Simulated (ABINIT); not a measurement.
CdS (Hawleyite), treated twice.

```
Cd S
1.0
     0.00000    2.91650    2.91650
     2.91650    0.00000    2.91650
     2.91650    2.91650    0.00000
Cd S
1 1
Direct
  0.00000 0.00000 0.00000
  0.25000 0.25000 0.25000
```

The cell and positions come from the Crystallography Open Database and are kept as given unless a step says otherwise.

The first (ABINIT, G0W0 on PBE, norm-conserving files, 4×4×4 mesh, 142 bands, screening to 163.3 eV, Godby-Needs plasmon pole) moved the gap on the mesh from 1.14 eV to 2.10 eV.

Question: What gap does the second give (ABINIT, evGW0 on PBE, norm-conserving files, 4×4×4 mesh, 142 bands, screening to 163.3 eV, Godby-Needs plasmon pole, carried to self-consistency)?

2.25 eV, that is +0.16 eV from the first. Updating the levels in G widens the gap a little.

The 4×4×4 mesh is coarse for this cell, which bears on the long-range parts of exchange and screening.

The many-body steps are scalar-relativistic: spin-orbit coupling is not in them.

Measured cost of this study's runs, whether or not they are used above (ABINIT, PBE, CdS, 2 atoms, cutoff 47 Ha), all on 8 MPI ranks of AMD EPYC 9R45 (Zen 5), shared host:

| run | k-mesh | bands | screening cutoff | frequencies | runs | wall time |
| --- | --- | --- | --- | --- | --- | --- |
| SCF | 6×6×6 | – | – | – | 1 | 5.7 s |
| states at fixed density | 4×4×4 | 150 | – | – | 1 | 35 s |
| screening | 4×4×4 | 142 | 6 Ha | plasmon pole | 1 | 14 s |
| G0W0 self-energy | 4×4×4 | 142 | 6 Ha | plasmon pole | 1 | 4.1 s |
| evGW0 self-energy, one cycle | 4×4×4 | 142 | 6 Ha | plasmon pole | 4 | 1.7 min each |

Each time is that of one step. Some steps read the files of earlier runs, which need not all be listed here.

[Paths, hosts, dates, memory and timing lines, banners, echoed tables and standing remarks are left out of the program output.]

[Logs are printed without paths, hosts, clocks, repeated set-up lines and the standing remarks that a program may print on its own settings, such as how far it seeks lower states.]

[Runs of the session that timed out or met a known fault of the program may be left out.]

[Hosts, paths, dates, database ids (printed as entryN), source tags and the programs' standing remarks are cut or masked in the printed files.]

[G0W0 gaps are taken among the corrected bands and points alone; a level outside them can change the order at an edge.]

[Where the unnamed code stands beside ABINIT at settings called matched, ABINIT's density can come from a denser mesh and the files from another edition; pairs whose starting gaps differed by over 0.03 eV were left out, so agreement reads better than it is.]
